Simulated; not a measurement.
# The substitutional impurity Bi_B in BP (F-43m) at charge −1

Aim: the structure, spin and electronic states of Bi_B in BP (F-43m) with charge −1. The model is a cell of 54 host atoms with 1 B taken out and 1 Bi put in.

Program: an electronic-structure code. Level of theory: plane-wave PAW DFT, r2SCAN; relaxation and single points of a defect supercell at fixed charge in a uniform background. Results are calculated unless marked as measured.

## (1) Starting point

The cell holds 54 atoms: 26 B, 27 P and 1 Bi. Cell: a = 9.623 Å, b = 9.623 Å, c = 9.623 Å, α = 60.0°, β = 60.0°, γ = 60.0°. It derives from BP (space group F-43m). Nearest the centre at fractional (0.667, 0.333, 0.667): Bi47 at 0.00 Å, P22 at 1.96 Å, P40 at 1.96 Å, P24 at 1.96 Å, P28 at 1.96 Å, B41 at 3.21 Å, B35 at 3.21 Å, B29 at 3.21 Å. The cell carries charge −1.

As a file:

```xyz
54
Lattice="0.0000 6.8046 6.8046 6.8046 0.0000 6.8046 6.8046 6.8046 0.0000" Properties=species:S:1:pos:R:3 pbc="T T T"
B     0.0000    0.0000    0.0000
P     3.4023    3.4023    3.4023
B     2.2682    2.2682    0.0000
P     5.6705    5.6705    3.4023
B     4.5364    4.5364    0.0000
P     7.9386    7.9386    3.4023
B     2.2682    0.0000    2.2682
P     5.6705    3.4023    5.6705
B     4.5364    2.2682    2.2682
P     7.9386    5.6705    5.6705
B     6.8046    4.5364    2.2682
P    10.2068    7.9386    5.6705
B     4.5364    0.0000    4.5364
P     7.9386    3.4023    7.9386
B     6.8046    2.2682    4.5364
P    10.2068    5.6705    7.9386
B     9.0727    4.5364    4.5364
P    12.4750    7.9386    7.9386
B     0.0000    2.2682    2.2682
P     3.4023    5.6705    5.6705
B     2.2682    4.5364    2.2682
P     5.6705    7.9386    5.6705
B     4.5364    6.8046    2.2682
P     7.9386   10.2068    5.6705
B     2.2682    2.2682    4.5364
P     5.6705    5.6705    7.9386
B     4.5364    4.5364    4.5364
P     7.9386    7.9386    7.9386
B     6.8046    6.8046    4.5364
P    10.2068   10.2068    7.9386
B     4.5364    2.2682    6.8046
P     7.9386    5.6705   10.2068
B     6.8046    4.5364    6.8046
P    10.2068    7.9386   10.2068
B     9.0727    6.8046    6.8046
P    12.4750   10.2068   10.2068
B     0.0000    4.5364    4.5364
P     3.4023    7.9386    7.9386
B     2.2682    6.8046    4.5364
P     5.6705   10.2068    7.9386
B     4.5364    9.0727    4.5364
P     7.9386   12.4750    7.9386
B     2.2682    4.5364    6.8046
P     5.6705    7.9386   10.2068
B     4.5364    6.8046    6.8046
P     7.9386   10.2068   10.2068
Bi    6.8046    9.0727    6.8046
P    10.2068   12.4750   10.2068
B     4.5364    4.5364    9.0727
P     7.9386    7.9386   12.4750
B     6.8046    6.8046    9.0727
P    10.2068   10.2068   12.4750
B     9.0727    9.0727    9.0727
P    12.4750   12.4750   12.4750
```

Known beforehand: the electronic dielectric constant, 9.31, and the static one, 9.42, computed on the host (DFPT, PBEsol, on the r2SCAN cell), and a cell off the functional's own equilibrium shifts the ionic part.

The cell's shortest repeat is 9.6 Å.

The total moment is held at 1 μB.

## (2) Relaxing the atoms, r2SCAN

Random displacements of about 0.05 Å break the site symmetry at the start, so that the relaxation can reach a distorted minimum if there is one. Forces are taken on a 2×2×2 shifted mesh. The cell holds 1 electron more than the neutral one, with a uniform background that keeps it neutral on the whole. The electron count is odd, so at least one spin is unpaired; this run locks the moment at 1 μB.

qm1_M1.relax/input.yaml

```yaml
crystal:
  lattice:
    - [0.0, 2.26818541, 2.26818541]
    - [2.26818541, 0.0, 2.26818541]
    - [2.26818541, 2.26818541, 0.0]
  atoms:
    - { symbol: B, position: [0.0, 0.0, 0.0] }
    - { symbol: P, position: [0.75, 0.75, 0.75] }
  supercell: [3, 3, 3]
  defects: [{ substitution: { at: 46, symbol: Bi } }]
total_charge: -1
basis:
  ecutwfc: 500
  xc_grid: 2
hamiltonian:
  xc: r2scan
  pseudopotentials: { kind: paw, paw: { folder: soft_1 } }
kpoints:
  mp_grid: { grid: [2, 2, 2], shift: [0.5, 0.5, 0.5] }
magnetization:
  spin_polarized: true
  initial_magnetization: 1
  spin_locking: { lock_magnetization: hard }
scf:
  occupations: { method: fixed }
  max_iter: 60
output:
  forces: true
  charged_corrections: { epsilon: 9.31, static_epsilon: 9.42 }
relax:
  f_tol: 0.02
  max_steps: 80
  random_displacement: { amplitude: 0.05, seed: 6112 }
checkpoint:
  write: "../qm1_M1.relax.run"
  compress: false
  write_wavefunctions: true
  write_every: 100000
```

Command:

```
$ dft run input.yaml --threads 4 --pin off --max-ram 7536MiB --backend cpu --events-out ev --progress --plain --runs-dir out
```

Numbers of over 12 decimals in the logs are rounded to 6 here.

Log:

```text
[... repeated set-up lines and file paths are left out, and long positions are rounded to six places ...]
Warning: This run holds its total moment fixed (magnetization.spin_locking.lock_magnetization: hard) and mixes its density by anderson or broyden (scf.mixing.algorithm, typed or taken by auto). [...]
Engine: dft, aarch64-unknown-linux-gnu
Pseudopotentials: kind: paw
Pseudopotential: B, paw, valence charge 3, recommended cutoff 500 eV (meta_gga), soft_1/B.paw
Pseudopotential: P, paw, valence charge 5, recommended cutoff 500 eV (meta_gga), soft_1/P.paw
Pseudopotential: Bi, paw, valence charge 15, recommended cutoff 500 eV (meta_gga), soft_1/Bi.paw
Functional definition: r2SCAN
  parameter k0 = 0.174
  parameter k1 = 0.065
  parameter a1 = 4.9479
  exchange = r2scan_x(k0 = k0, k1 = k1, a1 = a1)
  correlation = r2scan_c
Crystal: 54 atoms, lattice volume = 630.129 Å³
Basis set: ecut = 500 eV, 16049 PW (Γ), exchange–correlation on 144×144×144 points (8 copies of the dense FFT grid, shifted against one another)
Bands: 169, of which v1, the nominal top of the filled ones, is band 115 counted from 1 (114 counted from 0)
Symmetry: 1 space group operations
k-points: 4 of 8 (time reversal used)
Non-local potential: B, projectors of the file, l = 0: 2, l = 1: 2, l = 2: 1
Non-local potential: P, projectors of the file, l = 0: 2, l = 1: 2, l = 2: 1
Non-local potential: Bi, projectors of the file, l = 0: 2, l = 1: 2, l = 2: 2, l = 3: 1
PAW form: soft (Blöchl's): semilocal exchange-correlation on the pseudo side does not see the compensation charge
PAW frozen core: B, regenerated for the run's functional (the file was generated under x = pbe(κ = 0.804, μ = 0.219515), c = pbe(β = 0.066725))
PAW frozen core: P, regenerated for the run's functional (the file was generated under x = pbe(κ = 0.804, μ = 0.219515), c = pbe(β = 0.066725))
PAW frozen core: Bi, regenerated for the run's functional (the file was generated under x = pbe(κ = 0.804, μ = 0.219515), c = pbe(β = 0.066725))
PAW one-centre angular grid: B, 302 points (default); XC on 223 of its mesh's 2233 points in the sphere
PAW one-centre angular grid: P, 302 points (default); XC on 160 Gauss nodes
PAW one-centre angular grid: Bi, 590 points (default); XC on 160 Gauss nodes
Initial density: superposition of atomic densities (chi_scale 0.1, normalization cell)
Starting moments: Σ|m| = 1 μB on 54 of 54 sites
Initial wavefunctions: pseudopotential atomic-orbital guess
Functional: x = r2scan, c = r2scan; τ floored in thin density (d = 2e-4 eV/Å³)
SCF iter   1: F=—  HF=-36981.787540 eV  |F-HF|=—  |Δ(HF+E_count)|=         —  Δρ=4.24e-2 (↑4.19e-2 ↓4.24e-2)  dr2=5.35e1  dr2_τ=1.44e0  dr2_m=1.62e-3  M=1.000 μB ∫|m|=1.000 μB  β_m=1.20  ethr=3.10e-3  ⟨swp⟩=7.8  Hψ=5552  notcnv=0  defer=393
preconditioner: auto → Resta (q_TF=auto, 2.305 Å⁻¹)  ε∞=4.4  [insulator: Δε(μ)=0.016 eV  Ē_g=11.824 eV  n_scr=136 (ndim 8)  ℏωp=21.9 eV  f_vac=0.000  ε∞_Penn≈4.4]
spin=Collinear: Resta preconditioning applied to the charge; magnetization (m = ρ↑ − ρ↓) channel mixes plain (no charge-response kernel on spin).
SCF iter   2: F=—  HF=-36974.928643 eV  |F-HF|=—  |Δ(HF+E_count)|=    6.86e0  Δρ=2.91e-2 (↑2.91e-2 ↓2.91e-2)  dr2=2.30e1  dr2_τ=4.92e-2  dr2_m=6.02e-4  M=1.000 μB ∫|m|=1.006 μB  β_m=1.20  ethr=3.10e-3  ⟨swp⟩=4.2  Hψ=2645  notcnv=0  defer=407  κ⁻¹=1.0e0(r=1)
SCF iter   3: F=—  HF=-36971.493451 eV  |F-HF|=—  |Δ(HF+E_count)|=    3.44e0  Δρ=1.09e-2 (↑1.09e-2 ↓1.08e-2)  dr2=2.76e0  dr2_τ=1.05e-2  dr2_m=7.35e-4  M=1.000 μB ∫|m|=1.036 μB  β_m=1.20  ethr=3.10e-3  ⟨swp⟩=5.6  Hψ=2048  notcnv=0  defer=410  κ⁻¹=5.7e-2(r=2)
SCF iter   4: F=—  HF=-36971.338604 eV  |F-HF|=—  |Δ(HF+E_count)|=   1.55e-1  Δρ=5.44e-3 (↑5.44e-3 ↓5.36e-3)  dr2=8.21e-1  dr2_τ=2.22e-3  dr2_m=1.69e-4  M=1.000 μB ∫|m|=1.038 μB  β_m=1.20  ethr=1.20e-3  ⟨swp⟩=2.9  Hψ=1993  notcnv=0  defer=418  κ⁻¹=8.8e-3(r=3)
SCF iter   5: F=—  HF=-36971.320584 eV  |F-HF|=—  |Δ(HF+E_count)|=   1.80e-2  Δρ=1.30e-3 (↑1.30e-3 ↓1.16e-3)  dr2=4.95e-2  dr2_τ=5.43e-4  dr2_m=1.60e-4  M=1.000 μB ∫|m|=1.019 μB  β_m=1.20  ethr=3.58e-4  ⟨swp⟩=4.5  Hψ=1952  notcnv=0  defer=420  κ⁻¹=3.2e-4(r=4)
SCF iter   6: F=—  HF=-36971.318507 eV  |F-HF|=—  |Δ(HF+E_count)|=   2.08e-3  Δρ=8.93e-4 (↑8.75e-4 ↓8.93e-4)  dr2=1.80e-2  dr2_τ=1.09e-4  dr2_m=9.76e-6  M=1.000 μB ∫|m|=1.021 μB  β_m=1.20  ethr=2.16e-5  ⟨swp⟩=5.2  Hψ=2062  notcnv=0  defer=420  κ⁻¹=2.9e-4(r=5)
SCF iter   7: F=—  HF=-36971.323057 eV  |F-HF|=—  |Δ(HF+E_count)|=   4.55e-3  Δρ=3.71e-4 (↑3.71e-4 ↓3.64e-4)  dr2=2.05e-3  dr2_τ=5.00e-5  dr2_m=7.90e-6  M=1.000 μB ∫|m|=1.022 μB  β_m=1.20  ethr=7.86e-6  ⟨swp⟩=3.6  Hψ=2228  notcnv=0  defer=420  κ⁻¹=1.9e-5(r=6)
SCF iter   8: F=—  HF=-36971.323209 eV  |F-HF|=—  |Δ(HF+E_count)|=   1.51e-4  Δρ=2.53e-4 (↑2.52e-4 ↓2.53e-4)  dr2=7.98e-4  dr2_τ=1.46e-5  dr2_m=1.43e-6  M=1.000 μB ∫|m|=1.021 μB  β_m=1.20  ethr=8.93e-7  ⟨swp⟩=2.8  Hψ=2033  notcnv=0  defer=420  κ⁻¹=1.3e-5(r=7)
SCF iter   9: F=—  HF=-36971.323758 eV  |F-HF|=—  |Δ(HF+E_count)|=   5.49e-4  Δρ=4.00e-5 (↑3.82e-5 ↓4.00e-5)  dr2=3.41e-5  dr2_τ=4.43e-7  dr2_m=5.83e-7  M=1.000 μB ∫|m|=1.021 μB  β_m=1.20  ethr=3.48e-7  ⟨swp⟩=2.5  Hψ=1870  notcnv=0  defer=420  κ⁻¹=8.1e-7(r=8)
SCF iter  10: F=—  HF=-36971.323758 eV  |F-HF|=—  |Δ(HF+E_count)|=   4.58e-7  Δρ=1.85e-5 (↑1.85e-5 ↓1.64e-5)  dr2=8.19e-6  dr2_τ=2.57e-7  dr2_m=7.43e-8  M=1.000 μB ∫|m|=1.021 μB  β_m=1.20  ethr=4.37e-9  ⟨swp⟩=7.1  Hψ=4705  notcnv=0  κ⁻¹=5.4e-7(r=8)
SCF iter  11: F=-36971.323753 eV  HF=-36971.323754 eV  |F-HF|=9.41e-7  |Δ(HF+E_count)|=   3.90e-6  Δρ=8.46e-6 (↑8.46e-6 ↓8.00e-6)  dr2=1.05e-6  dr2_τ=5.85e-8  dr2_m=1.77e-8  M=1.000 μB ∫|m|=1.021 μB  ethr=3.58e-9  ⟨swp⟩=6.0  Hψ=3948  notcnv=0
SCF 1 converged in 11 iterations: F = -36971.323753 eV  dr2 = 1.05e-6
  greatest PAW one-centre occupation: 0.986 electrons in one spin orbital (limit 2), on the Bi atom at site 46 (counted from 0), in its partial waves of l = 2
relax step   1: F+E_penalty+E_count = -36971.32375272 eV  Δ(F+E_penalty+E_count) = +0.000e0 eV  max|allowed force component| = 1.252e1 eV/Å  Δτ_max = 0.0000 Å  (11 SCF iters, dr2 threshold 1.00e-5 eV, accepted)
[... the SCF cycles and remarks between the steps are left out from here to the last step ...]
relax step   2: F+E_penalty+E_count = -36982.19383151 eV  Δ(F+E_penalty+E_count) = -1.087e1 eV  max|allowed force component| = 5.427e0 eV/Å  Δτ_max = 0.1992 Å  (8 SCF iters, dr2 threshold 1.00e-4 eV, accepted)
[...]
SCF iter   2: F=—  HF=-36987.216430 eV  |F-HF|=—  |Δ(HF+E_count)|=   2.30e-4  Δρ=8.70e-5 (↑8.67e-5 ↓8.70e-5)  dr2=1.61e-4  dr2_τ=3.10e-7  dr2_m=1.25e-8  M=1.000 μB ∫|m|=1.025 μB  β_m=1.20  ethr=1.58e-7  ⟨swp⟩=2.0  Hψ=2076  notcnv=0  defer=420  κ⁻¹=1.0e0(r=1)
SCF iter   3: F=—  HF=-36987.216427 eV  |F-HF|=—  |Δ(HF+E_count)|=   2.85e-6  Δρ=4.66e-5 (↑4.65e-5 ↓4.66e-5)  dr2=3.72e-5  dr2_τ=9.34e-8  dr2_m=3.60e-9  M=1.000 μB ∫|m|=1.025 μB  β_m=1.20  ethr=7.01e-8  ⟨swp⟩=3.0  Hψ=1642  notcnv=0  defer=420  κ⁻¹=2.0e-1(r=2)
SCF iter   4: F=—  HF=-36987.216203 eV  |F-HF|=—  |Δ(HF+E_count)|=   2.24e-4  Δρ=1.75e-5 (↑1.75e-5 ↓1.75e-5)  dr2=6.02e-6  dr2_τ=1.31e-8  dr2_m=1.03e-9  M=1.000 μB ∫|m|=1.025 μB  β_m=1.20  ethr=1.62e-8  ⟨swp⟩=3.0  Hψ=1949  notcnv=0  defer=417  κ⁻¹=1.0e-2(r=3)
SCF iter   5: F=—  HF=-36987.216204 eV  |F-HF|=—  |Δ(HF+E_count)|=   7.74e-7  Δρ=4.46e-6 (↑4.46e-6 ↓4.45e-6)  dr2=4.22e-7  dr2_τ=1.30e-9  dr2_m=1.35e-9  M=1.000 μB ∫|m|=1.025 μB  β_m=1.20  ethr=2.63e-9  ⟨swp⟩=3.0  Hψ=2068  notcnv=0  defer=417  κ⁻¹=4.1e-4(r=4)
SCF iter   6: F=—  HF=-36987.216204 eV  |F-HF|=—  |Δ(HF+E_count)|=   1.01e-7  Δρ=2.03e-6 (↑2.02e-6 ↓2.03e-6)  dr2=9.32e-8  dr2_τ=3.62e-10  dr2_m=6.23e-10  M=1.000 μB ∫|m|=1.025 μB  β_m=1.20  ethr=4.37e-11  ⟨swp⟩=5.0  Hψ=3677  notcnv=0  κ⁻¹=1.5e-4(r=5)
SCF iter   7: F=-36987.216204 eV  HF=-36987.216204 eV  |F-HF|=2.98e-9  |Δ(HF+E_count)|=   2.51e-8  Δρ=7.34e-7 (↑7.23e-7 ↓7.34e-7)  dr2=1.20e-8  dr2_τ=7.13e-11  dr2_m=2.26e-10  M=1.000 μB ∫|m|=1.025 μB  ethr=4.07e-11  ⟨swp⟩=4.0  Hψ=3273  notcnv=0
SCF 19 converged in 7 iterations: F = -36987.216204 eV  dr2 = 1.20e-8
relax step  19: F+E_penalty+E_count = -36987.21620373 eV  Δ(F+E_penalty+E_count) = -6.857e-4 eV  max|allowed force component| = 9.444e-3 eV/Å  Δτ_max = 0.0048 Å  (7 SCF iters, accepted)
NSCF: frozen V_eff on 4 k-points
the band table was solved once a step of the walk had ended and its energy, with any forces and stress, was formed, with the checks that follow a solve (7830 applications of the Hamiltonian). They found nothing against the state; [...]
iter 1 solved again at ethr=5.24e-12 eV; its pass at ethr=3.10e-3 eV (dr2=1.20e-8 eV) is discarded
SCF iter   1: F=—  HF=-36987.216204 eV  |F-HF|=—  |Δ(HF+E_count)|=         —  Δρ=7.33e-7 (↑7.22e-7 ↓7.33e-7)  dr2=1.20e-8  dr2_τ=7.12e-11  dr2_m=2.26e-10  M=1.000 μB ∫|m|=1.025 μB  β_m=1.20  ethr=5.24e-12  ⟨swp⟩=1.0  Hψ=3776  notcnv=0
SCF iter   2: F=-36987.216204 eV  HF=-36987.216204 eV  |F-HF|=2.47e-9  |Δ(HF+E_count)|=   2.30e-9  Δρ=5.37e-7 (↑5.37e-7 ↓5.32e-7)  dr2=6.53e-9  dr2_τ=3.33e-11  dr2_m=1.20e-11  M=1.000 μB ∫|m|=1.025 μB  ethr=5.23e-12  ⟨swp⟩=3.0  Hψ=2323  notcnv=0
SCF 20 converged in 2 iterations: F = -36987.216204 eV  dr2 = 6.53e-9
NSCF: frozen V_eff on 4 k-points
the band table was solved once a step of the walk had ended and its energy, with any forces and stress, was formed, with the checks that follow a solve (4929 applications of the Hamiltonian). They found nothing against the state; [...]
SCF converged after 2 iterations
Stability not checked: this state was not tested for a lower state beside it, because the mixer in use, unlike msr1, does not test its closes by its own steps (another_mixer; see scf.mixing.algorithm and scf.lower_state_search)
Magnetization: 1.0000 μB (115.0000 up, 114.0000 down)
Absolute magnetization: 1.0268 μB (∫|ρ↑−ρ↓|, with the PAW one-centre terms)
Spin contamination: 0.0020 ħ² per cell (⟨S²⟩ above its minimum at these occupations)
Per-site moments (μB) at R_I (Å): [(0.00299037, 0.808692), (0.00510313, 0.792269), (0.0022917, 0.808988), [... 51 left out ...]
Free energy (F): -36987.216204 eV
Harris-Foulkes:  -36987.216204 eV  (|F-HF|=2.47e-9)
Internal energy: -36987.216204 eV  (E = F + TS)
E sigma→0 (E₀):  -36987.216204 eV
Fermi energy:    11.542589 (↑ 11.672593, ↓ 10.843062) eV
--- Per-component energies (eV) ---
  E_band       = 508.449196
  E_kinetic    = 3523.769420
  E_local      = -3105.011923  (includes V_loc(G=0)·N_el)
  E_nonlocal   = 1457.826298
  E_hartree    = 1074.510402
  E_xc         = -2874.243485
  E_vxc        = -3078.628293  (∫ρ·V_xc dr)
  E_paw        = -28044.126782  (= ΣΔE_a)
  E_vpaw       = -581.345350  (= ΣTr[D̂ρ^β])
  E_aug_tail   = 0.000148  (compensation charges beyond the density's cutoff)
  E_vtau       = 142.818444  (kinetic-family band-sum trace: ∫τ·v_τ [+ j·A + Jᵃ·Aᵃ] dr)
  E_ewald      = -9017.883406
  E_core_change = -2.056877  (= ΣΔE_core)
  E_smearing   = -0.000000  (= −TS)
  E_closure    = 0.000000  (closes the sum)
  E_deformation_potential = -16.847448  (in the stress; not in F)
  Σ components = -36987.216204   (vs F -36987.216204, Δ=0.00e0)
--- Forces (eV/Å), atoms counted from 1 ---
  atom   1  B     -0.00008315     0.00024286     0.00187442
  atom   2  P      0.00178902     0.00009767     0.00230233
  [... 19 atoms left out ...]
  atom  22  P      0.00091156     0.00216018     0.00332113
  [... 1 atom left out ...]
  atom  24  P     -0.00144706    -0.00037353     0.00069976
  atom  25  B      0.00423300     0.00008007    -0.00405988
  [... 2 atoms left out ...]
  atom  28  P     -0.00106019    -0.00459248     0.00019781
  atom  29  B     -0.00311486    -0.00364679    -0.00327794
  [... 5 atoms left out ...]
  atom  35  B      0.00135778    -0.00185709     0.00263414
  [... 4 atoms left out ...]
  atom  40  P      0.00333836    -0.00404363    -0.00180420
  atom  41  B     -0.00120678    -0.00159218    -0.00035651
  [... 3 atoms left out ...]
  atom  45  B     -0.00201848    -0.00099593    -0.00076576
  [... 1 atom left out ...]
  atom  47  Bi    -0.00767206     0.00862506     0.00476180
  [... 7 atoms left out ...]
  max |Σ_I F_I| component: 6.13e-3 eV/Å
--- Charged-cell corrections in eV (Makov–Payne, q = -1.000 e, ε = 9.420) ---
  F (periodic)     = -36987.216204  (uncorrected; the corrections below are reported, never added to it)
  E_corr1          = +0.257494  (monopole, q²α_M/2εL)
  F Makov-Payne    = -36986.958710  (F + E_corr1; no measured alignment; for a localised charge, not one spread in a band: unchecked)
  no potential alignment in this run, which stands beside a crystal: run the host's input off dft write-host-input, and read the two finished runs by dft place-levels (neither reads a slab, a wire or a sheet, whose cell leaves a vacuum)
--- Band table (eV; the first three rows and the last of 8) ---
  k-point 0 ↑: bands = ["-13.6376", "-13.6367", "-13.5687", "-13.4992", [... 161 left out ...] "16.1898", "16.2350", "17.0216", "17.1083"]
  k-point 1 ↑: bands = ["-13.6376", "-13.6367", "-13.5687", "-13.4992", [... 161 left out ...] "16.1935", "16.2465", "16.2948", "16.3348"]
  [... further k-points left out ...]
--- Relaxed structure (19 steps of the walk, 18 accepted, 0 SCFs on fresh bases) ---
  F+E_penalty+E_count = -36987.21620373 eV   max|allowed force component| = 9.444e-3 eV/Å
  atoms:
    - { symbol: B, position: [-0.001814, 0.000465, 0.000538] }
    - { symbol: P, position: [0.249583, 0.251038, 0.247677] }
    [... 19 atoms left out ...]
    - { symbol: P, position: [0.562834, 0.237155, 0.569963] }
    [... 1 atom left out ...]
    - { symbol: P, position: [0.563024, 0.236826, 0.962352] }
    - { symbol: B, position: [0.325505, 0.335665, 0.003304] }
    [... 2 atoms left out ...]
    - { symbol: P, position: [0.563037, 0.629485, 0.569672] }
    - { symbol: B, position: [0.324955, 0.335894, 0.668684] }
    [... 5 atoms left out ...]
    - { symbol: B, position: [0.325490, 0.670457, 0.668499] }
    [... 4 atoms left out ...]
    - { symbol: P, position: [1.019151, 0.215380, 0.548230] }
    - { symbol: B, position: [0.664029, -0.003949, 0.667258] }
    [... 3 atoms left out ...]
    - { symbol: B, position: [0.664013, 0.334449, 0.328858] }
    [... 1 atom left out ...]
    - { symbol: Bi, position: [0.699410, 0.322593, 0.655425] }
    [... 7 atoms left out ...]
```

The job ended after 14 min (4 threads of Arm Neoverse V2, shared host; peak memory 3.6 GiB).

Relaxation path:

```csv
step,energy less that of the first step (eV),largest force component (eV/Å)
1,0.0000,12.5222
2,-10.8701,5.4274
3,-15.1716,1.7555
4,-15.8295,0.2896
5,-15.8293,0.2607
6,-15.8455,0.0516
7,-15.8464,0.0242
8,-15.8467,0.0310
9,-15.8476,0.0325
10,-15.8481,0.0294
11,-15.8488,0.0514
12,-15.8502,0.0944
13,-15.8544,0.1367
14,-15.8639,0.2272
15,-15.8647,0.1993
16,-15.8814,0.2421
17,-15.8897,0.1223
18,-15.8918,0.0441
19,-15.8925,0.0094
```

Relaxation step 5 was tried and not accepted.

The atoms that moved most (Å, from the sites as typed, ahead of the random displacement, the mean shift of all atoms taken out):

```csv
atom,dx,dy,dz,length
P40,-0.473,0.465,0.465,0.810
P24,0.222,0.179,-0.225,0.363
P28,0.222,-0.224,0.179,0.363
P22,-0.177,-0.224,-0.224,0.363
Bi47,-0.148,0.153,0.153,0.262
B5,-0.054,0.051,-0.027,0.079
B9,-0.053,-0.028,0.050,0.078
B11,0.028,0.051,0.051,0.078
```

The largest force component ends at 0.0094 eV/Å, within the tolerance of 0.02 eV/Å. The energy fell by 15.89 eV, counted from the randomly displaced start.

Neighbours of Bi47 at the end:

```csv
atom,distance (Å)
P28,2.428
P24,2.428
P22,2.433
P40,2.512
B11,3.069
B9,3.073
B5,3.074
B51,3.265
B37,3.265
B53,3.265
B43,3.265
B41,3.267
B45,3.268
```

[end of part 1 of 2]

[Logs are printed without paths, hosts, clocks, repeated set-up lines and the standing remarks that a program may print on its own settings, such as how far it seeks lower states.]

[Hosts, paths, dates, database ids (printed as entryN), source tags and the programs' standing remarks are cut or masked in the printed files.]

[A defect's name tells the site on which it was built; relaxed atoms can leave that site.]

[For some hosts the program warned that the k-mesh of the response run may be too coarse for force constants and the static dielectric constant; such warnings are not shown here.]
